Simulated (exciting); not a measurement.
Consider NbAgO3, space group Pm-3m.

```xyz
5
Lattice="4.0240 0.0000 0.0000 0.0000 4.0240 0.0000 0.0000 0.0000 4.0240" Properties=species:S:1:pos:R:3 pbc="T T T"
Ag    2.0120    2.0120    2.0120
Nb    0.0000    0.0000    0.0000
O     0.0000    0.0000    2.0120
O     0.0000    2.0120    0.0000
O     2.0120    0.0000    0.0000
```

Absorber: atom 2, with 6 O at 2.01 Å (octahedral, site symmetry m-3m). Method: exciting, all-electron LAPW+lo, LDA, exchange and screened direct term (singlet BSE), 4×4×4 shifted k points, 29 conduction bands, |G+q| up to 3 bohr⁻¹ (2 in the exchange term), full RPA screening with nempty = 54, Lorentzian half width 0.83 eV.

**Question.** Predict the Nb L₃ near-edge structure at this level.

Bound core exciton? Yes on this mesh: the first bright state (over 5 % of the brightest) lies at -1.44 eV from the Kohn–Sham onset and at -1.63 eV from the lowest bare transition of its own mesh. Maxima (height): -1.4 eV (1.00), 1.7 eV (0.81) and 17.3 eV (0.10).

Energy from the Kohn–Sham onset, core level to the lowest empty state found on the meshes used; Im ε in relative units:

```
E (eV)  Im ε
  -7.5  0.02
  -7.0  0.03
  -6.5  0.03
  -6.0  0.04
  -5.5  0.05
  -5.0  0.06
  -4.5  0.08
  -4.0  0.11
  -3.5  0.15
  -3.0  0.23
  -2.5  0.39
  -2.0  0.68
  -1.5  0.99
  -1.0  0.83
  -0.5  0.54
   0.0  0.43
   0.5  0.45
   1.0  0.57
   1.5  0.77
   2.0  0.74
   2.5  0.47
   3.0  0.29
   3.5  0.21
   4.0  0.17
   4.5  0.14
   5.0  0.12
   5.5  0.11
   6.0  0.11
   6.5  0.10
   7.0  0.09
   7.5  0.07
   8.0  0.07
   8.5  0.06
   9.0  0.05
   9.5  0.04
  10.0  0.03
  10.5  0.03
  11.0  0.03
  11.5  0.04
  12.0  0.05
  12.5  0.05
  13.0  0.05
  13.5  0.05
  14.0  0.05
  14.5  0.05
  15.0  0.07
  15.5  0.08
  16.0  0.09
  16.5  0.09
  17.0  0.09
  17.5  0.09
  18.0  0.09
  18.5  0.08
  19.0  0.07
  19.5  0.06
  20.0  0.06
  20.5  0.06
  21.0  0.06
  21.5  0.05
  22.0  0.04
  22.5  0.04
  23.0  0.04
```

Binding energies aren't converged on 64 k points, and fine structure above the first lines is partly noise of the mesh. The kernel cutoff is low for a compact core orbital, so the effect of exchange is a lower bound. The zero comes from the unshifted 4×4×4 ground-state mesh; it is exact only where the band minimum lies on that mesh. The conduction states carry no spin here, so the exchange coupling to the spinor core hole is only partly held. This core level is treated alone, with no coupling to its spin–orbit partner. The structure is a Materials Project entry, computed there, and may be a hypothetical form.

Wall times in the study that this comes from, which may hold more runs than are used here (exciting, LDA, LAPW, NbAgO3, 5 atoms, k-mesh 4×4×4), all on 2 MPI ranks of Arm Neoverse V2, shared host:

| run | empty bands | runs | wall time |
| --- | --- | --- | --- |
| SCF | – | 2 | 74 to 75 s each |
| core-level BSE | 29 | 1 | 36 min |

Each time is that of one step. Some steps read the files of earlier runs, which need not all be listed here.

[Banner, clock and machine lines of the logs are left out without a mark of their own.]

[Logs are printed without paths, hosts, clocks, repeated set-up lines and the standing remarks that a program may print on its own settings, such as how far it seeks lower states.]

[Hosts, paths, dates, database ids (printed as entryN), source tags and the programs' standing remarks are cut or masked in the printed files.]
